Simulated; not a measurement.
## Sn_Sr (−1) in a 54-atom cell of SrO (Fm-3m)

How does the lattice of SrO (Fm-3m) respond to Sn_Sr at charge −1, and which states lie at the filling edge? The model is a cell of 54 host atoms with 1 Sr taken out and 1 Sn put in.

Program: an electronic-structure code. Level of theory: plane-wave PAW DFT, r2SCAN; relaxation and single points of a defect supercell at fixed charge in a uniform background. Results are calculated unless marked as measured.

### 1. The starting structure

The cell holds 54 atoms: 26 Sr, 27 O and 1 Sn. Its edges and angles: a = 10.947 Å, b = 10.947 Å, c = 10.947 Å, α = 60.0°, β = 60.0°, γ = 60.0°. It derives from SrO (space group Fm-3m). Nearest the centre at fractional (0.500, 0.500, 0.500): Sn27 at 0.00 Å, O30 at 2.58 Å, O36 at 2.58 Å, O52 at 2.58 Å, O48 at 2.58 Å, O46 at 2.58 Å, O34 at 2.58 Å, Sr11 at 3.65 Å. The cell carries charge −1.

As a file:

```xyz
54
Lattice="0.0000 7.7404 7.7404 7.7404 0.0000 7.7404 7.7404 7.7404 0.0000" Properties=species:S:1:pos:R:3 pbc="T T T"
Sr    2.5801    2.5801    2.5801
O     0.0000    0.0000    0.0000
Sr    5.1603    5.1603    2.5801
O     2.5801    2.5801    0.0000
Sr    7.7404    7.7404    2.5801
O     5.1603    5.1603    0.0000
Sr    5.1603    2.5801    5.1603
O     2.5801    0.0000    2.5801
Sr    7.7404    5.1603    5.1603
O     5.1603    2.5801    2.5801
Sr   10.3205    7.7404    5.1603
O     7.7404    5.1603    2.5801
Sr    7.7404    2.5801    7.7404
O     5.1603    0.0000    5.1603
Sr   10.3205    5.1603    7.7404
O     7.7404    2.5801    5.1603
Sr   12.9007    7.7404    7.7404
O    10.3205    5.1603    5.1603
Sr    2.5801    5.1603    5.1603
O     0.0000    2.5801    2.5801
Sr    5.1603    7.7404    5.1603
O     2.5801    5.1603    2.5801
Sr    7.7404   10.3205    5.1603
O     5.1603    7.7404    2.5801
Sr    5.1603    5.1603    7.7404
O     2.5801    2.5801    5.1603
Sn    7.7404    7.7404    7.7404
O     5.1603    5.1603    5.1603
Sr   10.3205   10.3205    7.7404
O     7.7404    7.7404    5.1603
Sr    7.7404    5.1603   10.3205
O     5.1603    2.5801    7.7404
Sr   10.3205    7.7404   10.3205
O     7.7404    5.1603    7.7404
Sr   12.9007   10.3205   10.3205
O    10.3205    7.7404    7.7404
Sr    2.5801    7.7404    7.7404
O     0.0000    5.1603    5.1603
Sr    5.1603   10.3205    7.7404
O     2.5801    7.7404    5.1603
Sr    7.7404   12.9007    7.7404
O     5.1603   10.3205    5.1603
Sr    5.1603    7.7404   10.3205
O     2.5801    5.1603    7.7404
Sr    7.7404   10.3205   10.3205
O     5.1603    7.7404    7.7404
Sr   10.3205   12.9007   10.3205
O     7.7404   10.3205    7.7404
Sr    7.7404    7.7404   12.9007
O     5.1603    5.1603   10.3205
Sr   10.3205   10.3205   12.9007
O     7.7404    7.7404   10.3205
Sr   12.9007   12.9007   12.9007
O    10.3205   10.3205   10.3205
```

The host's dielectric constants go in as inputs: 3.86 for the electrons alone, 21.43 with the ions, computed on the host (DFPT, PBEsol, on the r2SCAN cell), and a cell off the functional's own equilibrium shifts the ionic part.

The cell's shortest repeat is 10.9 Å.

The total moment is held at 1 μB.

### 2. Geometry, r2SCAN

Each atom starts 0.05 Å or so off its site in a random direction: a symmetric start keeps its symmetry, and would miss off-centre moves and Jahn–Teller distortions. Forces are taken at one point at (¼, ¼, ¼). The cell holds 1 electron more than the neutral one, with a uniform background that keeps it neutral on the whole. The electron count is odd, so at least one spin is unpaired; this run locks the moment at 1 μB.

The input, qm1_M1.relax/input.yaml:

```yaml
crystal:
  lattice:
    - [0.0, 2.58013597, 2.58013597]
    - [2.58013597, 0.0, 2.58013597]
    - [2.58013597, 2.58013597, 0.0]
  atoms:
    - { symbol: Sr, position: [0.5, 0.5, 0.5] }
    - { symbol: O, position: [0.0, 0.0, 0.0] }
  supercell: [3, 3, 3]
  defects: [{ substitution: { at: 26, symbol: Sn } }]
total_charge: -1
basis:
  ecutwfc: 500
  xc_grid: 2
hamiltonian:
  xc: r2scan
  pseudopotentials: { kind: paw, paw: { folder: soft_1 } }
kpoints:
  mp_grid: { grid: [1, 1, 1], shift: [0.25, 0.25, 0.25] }
magnetization:
  spin_polarized: true
  initial_magnetization: 1
  spin_locking: { lock_magnetization: hard }
scf:
  occupations: { method: fixed }
  max_iter: 100
output:
  forces: true
  charged_corrections: { epsilon: 3.86, static_epsilon: 21.43 }
relax:
  f_tol: 0.02
  max_steps: 80
  random_displacement: { amplitude: 0.05, seed: 3531 }
checkpoint:
  write: "../qm1_M1.relax.run"
  compress: false
  write_wavefunctions: true
  write_every: 100000
```

Command:

```
$ dft run input.yaml --threads 4 --pin off --max-ram 15073MiB --backend cpu --events-out ev --progress --plain --runs-dir out
```

Numbers of over 12 decimals in the logs are rounded to 6 here.

What it wrote:

```text
[... repeated set-up lines and file paths are left out, and long positions are rounded to six places ...]
Warning: This run holds its total moment fixed (magnetization.spin_locking.lock_magnetization: hard) and mixes its density by anderson or broyden (scf.mixing.algorithm, typed or taken by auto). [...]
Engine: dft, aarch64-unknown-linux-gnu
Pseudopotentials: kind: paw
Pseudopotential: Sr, paw, valence charge 10, recommended cutoff 500 eV (meta_gga), soft_1/Sr.paw
Pseudopotential: O, paw, valence charge 6, recommended cutoff 500 eV (meta_gga), soft_1/O.paw
Pseudopotential: Sn, paw, valence charge 14, recommended cutoff 500 eV (meta_gga), soft_1/Sn.paw
Functional definition: r2SCAN
  parameter k0 = 0.174
  parameter k1 = 0.065
  parameter a1 = 4.9479
  exchange = r2scan_x(k0 = k0, k1 = k1, a1 = a1)
  correlation = r2scan_c
Crystal: 54 atoms, lattice volume = 927.516 Å³
Basis set: ecut = 500 eV, 23505 PW (Γ), exchange–correlation on 160×160×160 points (8 copies of the dense FFT grid, shifted against one another)
Bands: 273, of which v1, the nominal top of the filled ones, is band 219 counted from 1 (218 counted from 0)
Symmetry: 1 space group operations
k-points: 1
Non-local potential: Sr, projectors of the file, l = 0: 3, l = 1: 2, l = 2: 2
Non-local potential: O, projectors of the file, l = 0: 2, l = 1: 2, l = 2: 1
Non-local potential: Sn, projectors of the file, l = 0: 2, l = 1: 2, l = 2: 2, l = 3: 1
PAW form: soft (Blöchl's): semilocal exchange-correlation on the pseudo side does not see the compensation charge
PAW frozen core: Sr, regenerated for the run's functional (the file was generated under x = pbe(κ = 0.804, μ = 0.219515), c = pbe(β = 0.066725))
PAW frozen core: O, regenerated for the run's functional (the file was generated under x = pbe(κ = 0.804, μ = 0.219515), c = pbe(β = 0.066725))
PAW frozen core: Sn, regenerated for the run's functional (the file was generated under x = pbe(κ = 0.804, μ = 0.219515), c = pbe(β = 0.066725))
PAW one-centre angular grid: Sr, 302 points (default); XC on 160 Gauss nodes
PAW one-centre angular grid: O, 302 points (default); XC on 160 Gauss nodes
PAW one-centre angular grid: Sn, 590 points (default); XC on 160 Gauss nodes
Initial density: superposition of atomic densities (chi_scale 0.1, normalization cell, long waves kept (reshape's long-wave potential 0.32 eV rms))
Starting moments: Σ|m| = 1 μB on 54 of 54 sites
Initial wavefunctions: pseudopotential atomic-orbital guess
Functional: x = r2scan, c = r2scan; τ floored in thin density (d = 2e-4 eV/Å³)
SCF iter   1: F=—  HF=-113904.882844 eV  |F-HF|=—  |Δ(HF+E_count)|=         —  Δρ=4.09e-2 (↑4.02e-2 ↓4.09e-2)  dr2=7.77e1  dr2_τ=5.41e-1  dr2_m=1.76e-2  M=1.000 μB ∫|m|=1.013 μB  β_m=1.20  ethr=3.10e-3  ⟨swp⟩=7.0  Hψ=1961  notcnv=0  defer=108
preconditioner: auto → Resta (q_TF=auto, 2.407 Å⁻¹)  ε∞=3.2  [insulator: Δε(μ)=0.058 eV  Ē_g=15.977 eV  n_scr=228 (ndim 8)  ℏωp=23.9 eV  f_vac=0.000  ε∞_Penn≈3.2]
spin=Collinear: Resta preconditioning applied to the charge; magnetization (m = ρ↑ − ρ↓) channel mixes plain (no charge-response kernel on spin).
SCF iter   2: F=—  HF=-113897.279603 eV  |F-HF|=—  |Δ(HF+E_count)|=    7.60e0  Δρ=1.63e-2 (↑1.63e-2 ↓1.59e-2)  dr2=1.32e1  dr2_τ=2.34e-1  dr2_m=1.91e-2  M=1.000 μB ∫|m|=1.120 μB  β_m=1.20  ethr=3.10e-3  ⟨swp⟩=7.0  Hψ=1109  notcnv=0  defer=103  κ⁻¹=1.0e0(r=1)
SCF iter   3: F=—  HF=-113896.922099 eV  |F-HF|=—  |Δ(HF+E_count)|=   3.58e-1  Δρ=1.03e-2 (↑1.02e-2 ↓1.03e-2)  dr2=5.80e0  dr2_τ=3.91e-2  dr2_m=2.51e-3  M=1.000 μB ∫|m|=1.152 μB  β_m=1.20  ethr=3.03e-3  ⟨swp⟩=2.0  Hψ=679  notcnv=0  defer=105  κ⁻¹=3.5e-2(r=2)
SCF iter   4: F=—  HF=-113897.670761 eV  |F-HF|=—  |Δ(HF+E_count)|=   7.49e-1  Δρ=4.57e-3 (↑4.57e-3 ↓4.33e-3)  dr2=8.90e-1  dr2_τ=8.13e-3  dr2_m=3.32e-3  M=1.000 μB ∫|m|=1.218 μB  β_m=1.20  ethr=1.33e-3  ⟨swp⟩=4.5  Hψ=925  notcnv=0  defer=103  κ⁻¹=8.9e-3(r=3)
SCF iter   5: F=—  HF=-113897.832131 eV  |F-HF|=—  |Δ(HF+E_count)|=   1.61e-1  Δρ=2.34e-3 (↑2.21e-3 ↓2.34e-3)  dr2=1.72e-1  dr2_τ=2.40e-3  dr2_m=9.30e-4  M=1.000 μB ∫|m|=1.157 μB  β_m=1.20  ethr=2.04e-4  ⟨swp⟩=4.5  Hψ=974  notcnv=0  defer=104  κ⁻¹=1.6e-3(r=4)
SCF iter   6: F=—  HF=-113897.857514 eV  |F-HF|=—  |Δ(HF+E_count)|=   2.54e-2  Δρ=1.36e-3 (↑1.36e-3 ↓1.29e-3)  dr2=5.60e-2  dr2_τ=7.71e-4  dr2_m=5.47e-4  M=1.000 μB ∫|m|=1.152 μB  β_m=1.20  ethr=3.93e-5  ⟨swp⟩=3.5  Hψ=608  notcnv=0  defer=105  κ⁻¹=4.7e-4(r=5)
SCF iter   7: F=—  HF=-113897.870319 eV  |F-HF|=—  |Δ(HF+E_count)|=   1.28e-2  Δρ=4.49e-4 (↑4.25e-4 ↓4.49e-4)  dr2=6.13e-3  dr2_τ=8.73e-5  dr2_m=1.20e-4  M=1.000 μB ∫|m|=1.162 μB  β_m=1.20  ethr=1.28e-5  ⟨swp⟩=4.0  Hψ=628  notcnv=0  defer=105  κ⁻¹=1.3e-4(r=6)
SCF iter   8: F=—  HF=-113897.874505 eV  |F-HF|=—  |Δ(HF+E_count)|=   4.19e-3  Δρ=2.27e-4 (↑2.15e-4 ↓2.27e-4)  dr2=1.51e-3  dr2_τ=2.18e-5  dr2_m=1.44e-5  M=1.000 μB ∫|m|=1.159 μB  β_m=1.20  ethr=1.40e-6  ⟨swp⟩=2.0  Hψ=715  notcnv=0  defer=105  κ⁻¹=1.5e-5(r=7)
SCF iter   9: F=—  HF=-113897.875132 eV  |F-HF|=—  |Δ(HF+E_count)|=   6.27e-4  Δρ=1.03e-4 (↑1.03e-4 ↓1.02e-4)  dr2=3.07e-4  dr2_τ=5.31e-6  dr2_m=6.03e-6  M=1.000 μB ∫|m|=1.156 μB  β_m=1.20  ethr=3.45e-7  ⟨swp⟩=2.5  Hψ=840  notcnv=0  defer=105  κ⁻¹=2.3e-6(r=8)
SCF iter  10: F=—  HF=-113897.875214 eV  |F-HF|=—  |Δ(HF+E_count)|=   8.21e-5  Δρ=7.51e-5 (↑7.51e-5 ↓6.93e-5)  dr2=1.67e-4  dr2_τ=2.16e-6  dr2_m=1.19e-6  M=1.000 μB ∫|m|=1.157 μB  β_m=1.20  ethr=7.04e-8  ⟨swp⟩=3.0  Hψ=610  notcnv=0  defer=105  κ⁻¹=7.1e-6(r=8)
SCF iter  11: F=—  HF=-113897.875265 eV  |F-HF|=—  |Δ(HF+E_count)|=   5.09e-5  Δρ=3.93e-5 (↑3.93e-5 ↓3.73e-5)  dr2=3.75e-5  dr2_τ=6.96e-7  dr2_m=4.56e-7  M=1.000 μB ∫|m|=1.157 μB  β_m=1.20  ethr=3.82e-8  ⟨swp⟩=2.5  Hψ=836  notcnv=0  defer=105  κ⁻¹=2.7e-6(r=8)
SCF iter  12: F=—  HF=-113897.875280 eV  |F-HF|=—  |Δ(HF+E_count)|=   1.45e-5  Δρ=2.10e-5 (↑2.00e-5 ↓2.10e-5)  dr2=1.21e-5  dr2_τ=1.96e-7  dr2_m=1.10e-7  M=1.000 μB ∫|m|=1.156 μB  β_m=1.20  ethr=2.29e-9  ⟨swp⟩=6.5  Hψ=1754  notcnv=0  κ⁻¹=8.6e-6(r=8)
SCF iter  13: F=—  HF=-113897.875285 eV  |F-HF|=—  |Δ(HF+E_count)|=   5.62e-6  Δρ=7.61e-6 (↑7.42e-6 ↓7.61e-6)  dr2=1.31e-6  dr2_τ=3.74e-8  dr2_m=4.67e-8  M=1.000 μB ∫|m|=1.156 μB  β_m=1.20  ethr=2.29e-9  ⟨swp⟩=4.5  Hψ=1431  notcnv=0  κ⁻¹=2.0e-5(r=8)
SCF iter  14: F=-113897.875286 eV  HF=-113897.875286 eV  |F-HF|=4.67e-8  |Δ(HF+E_count)|=   5.44e-7  Δρ=3.69e-6 (↑3.55e-6 ↓3.69e-6)  dr2=2.91e-7  dr2_τ=6.08e-9  dr2_m=7.64e-9  M=1.000 μB ∫|m|=1.156 μB  ethr=2.99e-10  ⟨swp⟩=3.5  Hψ=1153  notcnv=0
SCF 1 converged in 14 iterations: F = -113897.875286 eV  dr2 = 2.91e-7
[...]
relax step   8: F+E_penalty+E_count = -113898.34528401 eV  Δ(F+E_penalty+E_count) = +2.863e-2 eV  max|allowed force component| = 7.288e-1 eV/Å  Δτ_max = 0.1961 Å  (9 SCF iters, dr2 threshold 2.20e-5 eV, rejected (line search))
relax step   9: F+E_penalty+E_count = -113898.44635754 eV  Δ(F+E_penalty+E_count) = -7.244e-2 eV  max|allowed force component| = 1.603e-1 eV/Å  Δτ_max = 0.0981 Å  (12 SCF iters, accepted)
relax step  10: F+E_penalty+E_count = -113898.48056339 eV  Δ(F+E_penalty+E_count) = -3.421e-2 eV  max|allowed force component| = 4.364e-2 eV/Å  Δτ_max = 0.1000 Å  (8 SCF iters, dr2 threshold 2.57e-5 eV, accepted)
relax step  11: F+E_penalty+E_count = -113898.48067589 eV  Δ(F+E_penalty+E_count) = -1.125e-4 eV  max|allowed force component| = 8.295e-2 eV/Å  Δτ_max = 0.0336 Å  (10 SCF iters, accepted)
relax step  12: F+E_penalty+E_count = -113898.48484021 eV  Δ(F+E_penalty+E_count) = -4.164e-3 eV  max|allowed force component| = 1.566e-2 eV/Å  Δτ_max = 0.0191 Å  (9 SCF iters, dr2 threshold 5.10e-7 eV, accepted)
iter 1 solved again at ethr=4.82e-12 eV; its pass at ethr=3.10e-3 eV (dr2=2.11e-8 eV) is discarded
SCF iter   1: F=—  HF=-113898.484840 eV  |F-HF|=—  |Δ(HF+E_count)|=         —  Δρ=1.07e-6 (↑1.07e-6 ↓1.07e-6)  dr2=2.10e-8  dr2_τ=4.79e-10  dr2_m=7.45e-10  M=1.000 μB ∫|m|=1.147 μB  β_m=1.20  ethr=4.82e-12  ⟨swp⟩=2.5  Hψ=1657  notcnv=0  defer=96
SCF iter   2: F=-113898.484840 eV  HF=-113898.484840 eV  |F-HF|=6.16e-9  |Δ(HF+E_count)|=   3.11e-9  Δρ=7.75e-7 (↑7.64e-7 ↓7.75e-7)  dr2=1.19e-8  dr2_τ=2.39e-10  dr2_m=9.86e-11  M=1.000 μB ∫|m|=1.147 μB  ethr=4.81e-12  ⟨swp⟩=1.0  Hψ=1318  notcnv=0
SCF 13 converged in 2 iterations: F = -113898.484840 eV  dr2 = 1.19e-8
relax step  13: F+E_penalty+E_count = -113898.48484021 eV  Δ(F+E_penalty+E_count) = -3.769e-9 eV  max|allowed force component| = 1.568e-2 eV/Å  Δτ_max = 0.0000 Å  (2 SCF iters, accepted)
NSCF: frozen V_eff on 1 k-points
the band table was solved once a step of the walk had ended and its energy, with any forces and stress, was formed, with the checks that follow a solve (2865 applications of the Hamiltonian). They found nothing against the state; [...]
iter 1 solved again at ethr=2.73e-12 eV; its pass at ethr=3.10e-3 eV (dr2=1.19e-8 eV) is discarded
SCF iter   1: F=—  HF=-113898.484840 eV  |F-HF|=—  |Δ(HF+E_count)|=         —  Δρ=7.75e-7 (↑7.63e-7 ↓7.75e-7)  dr2=1.18e-8  dr2_τ=2.39e-10  dr2_m=1.02e-10  M=1.000 μB ∫|m|=1.147 μB  β_m=1.20  ethr=2.73e-12  ⟨swp⟩=2.0  Hψ=1868  notcnv=0
SCF iter   2: F=-113898.484840 eV  HF=-113898.484840 eV  |F-HF|=4.28e-9  |Δ(HF+E_count)|=   2.94e-9  Δρ=5.77e-7 (↑5.77e-7 ↓5.73e-7)  dr2=6.98e-9  dr2_τ=1.34e-10  dr2_m=6.92e-12  M=1.000 μB ∫|m|=1.147 μB  ethr=2.71e-12  ⟨swp⟩=2.0  Hψ=958  notcnv=0
SCF 14 converged in 2 iterations: F = -113898.484840 eV  dr2 = 6.98e-9
NSCF: frozen V_eff on 1 k-points
the band table was solved once a step of the walk had ended and its energy, with any forces and stress, was formed, with the checks that follow a solve (1932 applications of the Hamiltonian). They found nothing against the state; [...]
SCF converged after 2 iterations
Stability not checked: this state was not tested for a lower state beside it, because the mixer in use, unlike msr1, does not test its closes by its own steps (another_mixer; see scf.mixing.algorithm and scf.lower_state_search)
Magnetization: 1.0000 μB (219.0000 up, 218.0000 down)
Absolute magnetization: 1.1406 μB (∫|ρ↑−ρ↓|, with the PAW one-centre terms)
Spin contamination: 0.0004 ħ² per cell (⟨S²⟩ above its minimum at these occupations)
Per-site moments (μB) at R_I (Å): [(0.013159, 1.062123), (-0.000734772, 1.039327), (0.012076, 1.062592), [... 51 left out ...]
Free energy (F): -113898.484840 eV
Harris-Foulkes:  -113898.484840 eV  (|F-HF|=4.28e-9)
Internal energy: -113898.484840 eV  (E = F + TS)
E sigma→0 (E₀):  -113898.484840 eV
Fermi energy:    11.776146 (↑ 11.776146, ↓ 8.797520) eV
--- Per-component energies (eV) ---
  E_band       = -1942.596263
  E_kinetic    = 10898.476566
  E_local      = -24533.186683  (includes V_loc(G=0)·N_el)
  E_nonlocal   = 7587.462188
  E_hartree    = 6858.744579
  E_xc         = -6386.023122
  E_vxc        = -7371.953563  (∫ρ·V_xc dr)
  E_paw        = -79341.510791  (= ΣΔE_a)
  E_vpaw       = -2664.705098  (= ΣTr[D̂ρ^β])
  E_aug_tail   = 0.007377  (compensation charges beyond the density's cutoff)
  E_vtau       = 423.814201  (kinetic-family band-sum trace: ∫τ·v_τ [+ j·A + Jᵃ·Aᵃ] dr)
  E_ewald      = -28978.530923
  E_core_change = -3.924030  (= ΣΔE_core)
  E_smearing   = -0.000000  (= −TS)
  E_closure    = -0.000000  (closes the sum)
  E_deformation_potential = -18.476627  (in the stress; not in F)
  Σ components = -113898.484840   (vs F -113898.484840, Δ=0.00e0)
--- Forces (eV/Å), atoms counted from 1 ---
  atom   1  Sr     0.00194275     0.00518669    -0.01150647
  atom   2  O      0.00057401    -0.00107218     0.00307149
  [... 6 atoms left out ...]
  atom   9  Sr    -0.00930376     0.00306297     0.00252870
  [... 1 atom left out ...]
  atom  11  Sr    -0.00200853    -0.00848470    -0.00106993
  [... 3 atoms left out ...]
  atom  15  Sr    -0.00572342    -0.00669270     0.00287914
  [... 11 atoms left out ...]
  atom  27  Sn    -0.01187013    -0.01562072     0.01495195
  [... 2 atoms left out ...]
  atom  30  O      0.01348263     0.01349548     0.00035894
  [... 3 atoms left out ...]
  atom  34  O     -0.00014605     0.00293007     0.00047979
  [... 1 atom left out ...]
  atom  36  O      0.00066327     0.00137524    -0.01279011
  [... 9 atoms left out ...]
  atom  46  O      0.00353130     0.00430119    -0.00143855
  [... 1 atom left out ...]
  atom  48  O      0.00086994    -0.00035076    -0.01422492
  [... 3 atoms left out ...]
  atom  52  O      0.00125574     0.00129612    -0.00023300
  [... 2 atoms left out ...]
  max |Σ_I F_I| component: 4.08e-3 eV/Å
--- Charged-cell corrections in eV (Makov–Payne, q = -1.000 e, ε = 21.430) ---
  F (periodic)     = -113898.484840  (uncorrected; the corrections below are reported, never added to it)
  E_corr1          = +0.099502  (monopole, q²α_M/2εL)
  F Makov-Payne    = -113898.385338  (F + E_corr1; no measured alignment; for a localised charge, not one spread in a band: unchecked)
  no potential alignment in this run, which stands beside a crystal: run the host's input off dft write-host-input, and read the two finished runs by dft place-levels (neither reads a slab, a wire or a sheet, whose cell leaves a vacuum)
--- Band table (eV) ---
  k-point 0 ↑: bands = ["-25.9294", "-25.8886", "-25.8869", "-25.8249", [... 265 left out ...] "15.5617", "15.5878", "15.6963", "15.8690"]
  k-point 0 ↓: bands = ["-25.9178", "-25.8769", "-25.8755", "-25.8140", [... 265 left out ...] "15.5959", "15.6203", "15.7317", "15.8963"]
--- Relaxed structure (13 steps of the walk, 11 accepted, 0 SCFs on fresh bases) ---
  F+E_penalty+E_count = -113898.48484021 eV   max|allowed force component| = 1.568e-2 eV/Å
  atoms:
    - { symbol: Sr, position: [0.165925, 0.165937, 0.168913] }
    - { symbol: O, position: [0.004984, 0.004919, -0.013704] }
    [... 6 atoms left out ...]
    - { symbol: Sr, position: [0.167940, 0.505131, 0.496366] }
    [... 1 atom left out ...]
    - { symbol: Sr, position: [0.161408, 0.499273, 0.841259] }
    [... 3 atoms left out ...]
    - { symbol: Sr, position: [0.167574, 0.831647, 0.496428] }
    [... 11 atoms left out ...]
    - { symbol: Sn, position: [0.488373, 0.488294, 0.536065] }
    [... 2 atoms left out ...]
    - { symbol: O, position: [0.342632, 0.342602, 0.666271] }
    [... 3 atoms left out ...]
    - { symbol: O, position: [0.316495, 0.682418, 0.320294] }
    [... 1 atom left out ...]
    - { symbol: O, position: [0.342049, 0.650523, 0.665510] }
    [... 9 atoms left out ...]
    - { symbol: O, position: [0.682442, 0.316528, 0.320134] }
    [... 1 atom left out ...]
    - { symbol: O, position: [0.650582, 0.342017, 0.665537] }
    [... 3 atoms left out ...]
    - { symbol: O, position: [0.682245, 0.682226, 0.319987] }
    [... 2 atoms left out ...]
```

Wall time 12 min (4 threads of Arm Neoverse V1, shared host); peak memory 3.9 GiB; 44 min of CPU time.

Relaxation path:

| step | energy less that of the first step (eV) | largest force component (eV/Å) |
| --- | --- | --- |
| 1 | 0.0000 | 0.6683 |
| 2 | 0.8693 | 1.6496 |
| 3 | -0.4014 | 0.2060 |
| 4 | -0.4427 | 0.1561 |
| 5 | -0.4625 | 0.1063 |
| 6 | -0.4722 | 0.1080 |
| 7 | -0.4986 | 0.1484 |
| 8 | -0.4700 | 0.7288 |
| 9 | -0.5711 | 0.1603 |
| 10 | -0.6053 | 0.0436 |
| 11 | -0.6054 | 0.0829 |
| 12 | -0.6096 | 0.0157 |
| 13 | -0.6096 | 0.0157 |

Relaxation steps 2, 8 were tried and not accepted.

The atoms that moved most (Å, from the sites as typed, ahead of the random displacement, the mean shift of all atoms taken out):

| atom | dx | dy | dz | length |
| --- | --- | --- | --- | --- |
| Sn27 | 0.186 | 0.187 | -0.187 | 0.323 |
| O52 | 0.015 | 0.015 | 0.235 | 0.236 |
| O46 | -0.234 | 0.018 | -0.014 | 0.235 |
| O34 | 0.019 | -0.234 | -0.015 | 0.235 |
| O30 | 0.067 | 0.067 | 0.137 | 0.167 |
| O36 | -0.136 | 0.056 | -0.064 | 0.160 |
| O48 | 0.056 | -0.136 | -0.064 | 0.160 |
| O2 | -0.070 | -0.070 | 0.070 | 0.121 |

The largest force component ends at 0.0157 eV/Å, within the tolerance of 0.02 eV/Å. The energy fell by 0.61 eV, counted from the randomly displaced start.

Neighbours of Sn27 at the end:

| atom | distance (Å) |
| --- | --- |
| O30 | 2.262 |
| O36 | 2.265 |
| O48 | 2.265 |
| O34 | 3.010 |
| O46 | 3.011 |
| O52 | 3.012 |
| Sr23 | 3.464 |
| Sr11 | 3.464 |
| Sr29 | 3.465 |

(Part 1 of 2 ends here.)

[Logs are printed without paths, hosts, clocks, repeated set-up lines and the standing remarks that a program may print on its own settings, such as how far it seeks lower states.]

[Hosts, paths, dates, database ids (printed as entryN), source tags and the programs' standing remarks are cut or masked in the printed files.]

[A defect's name tells the site on which it was built; relaxed atoms can leave that site.]

[For some hosts the program warned that the k-mesh of the response run may be too coarse for force constants and the static dielectric constant; such warnings are not shown here.]
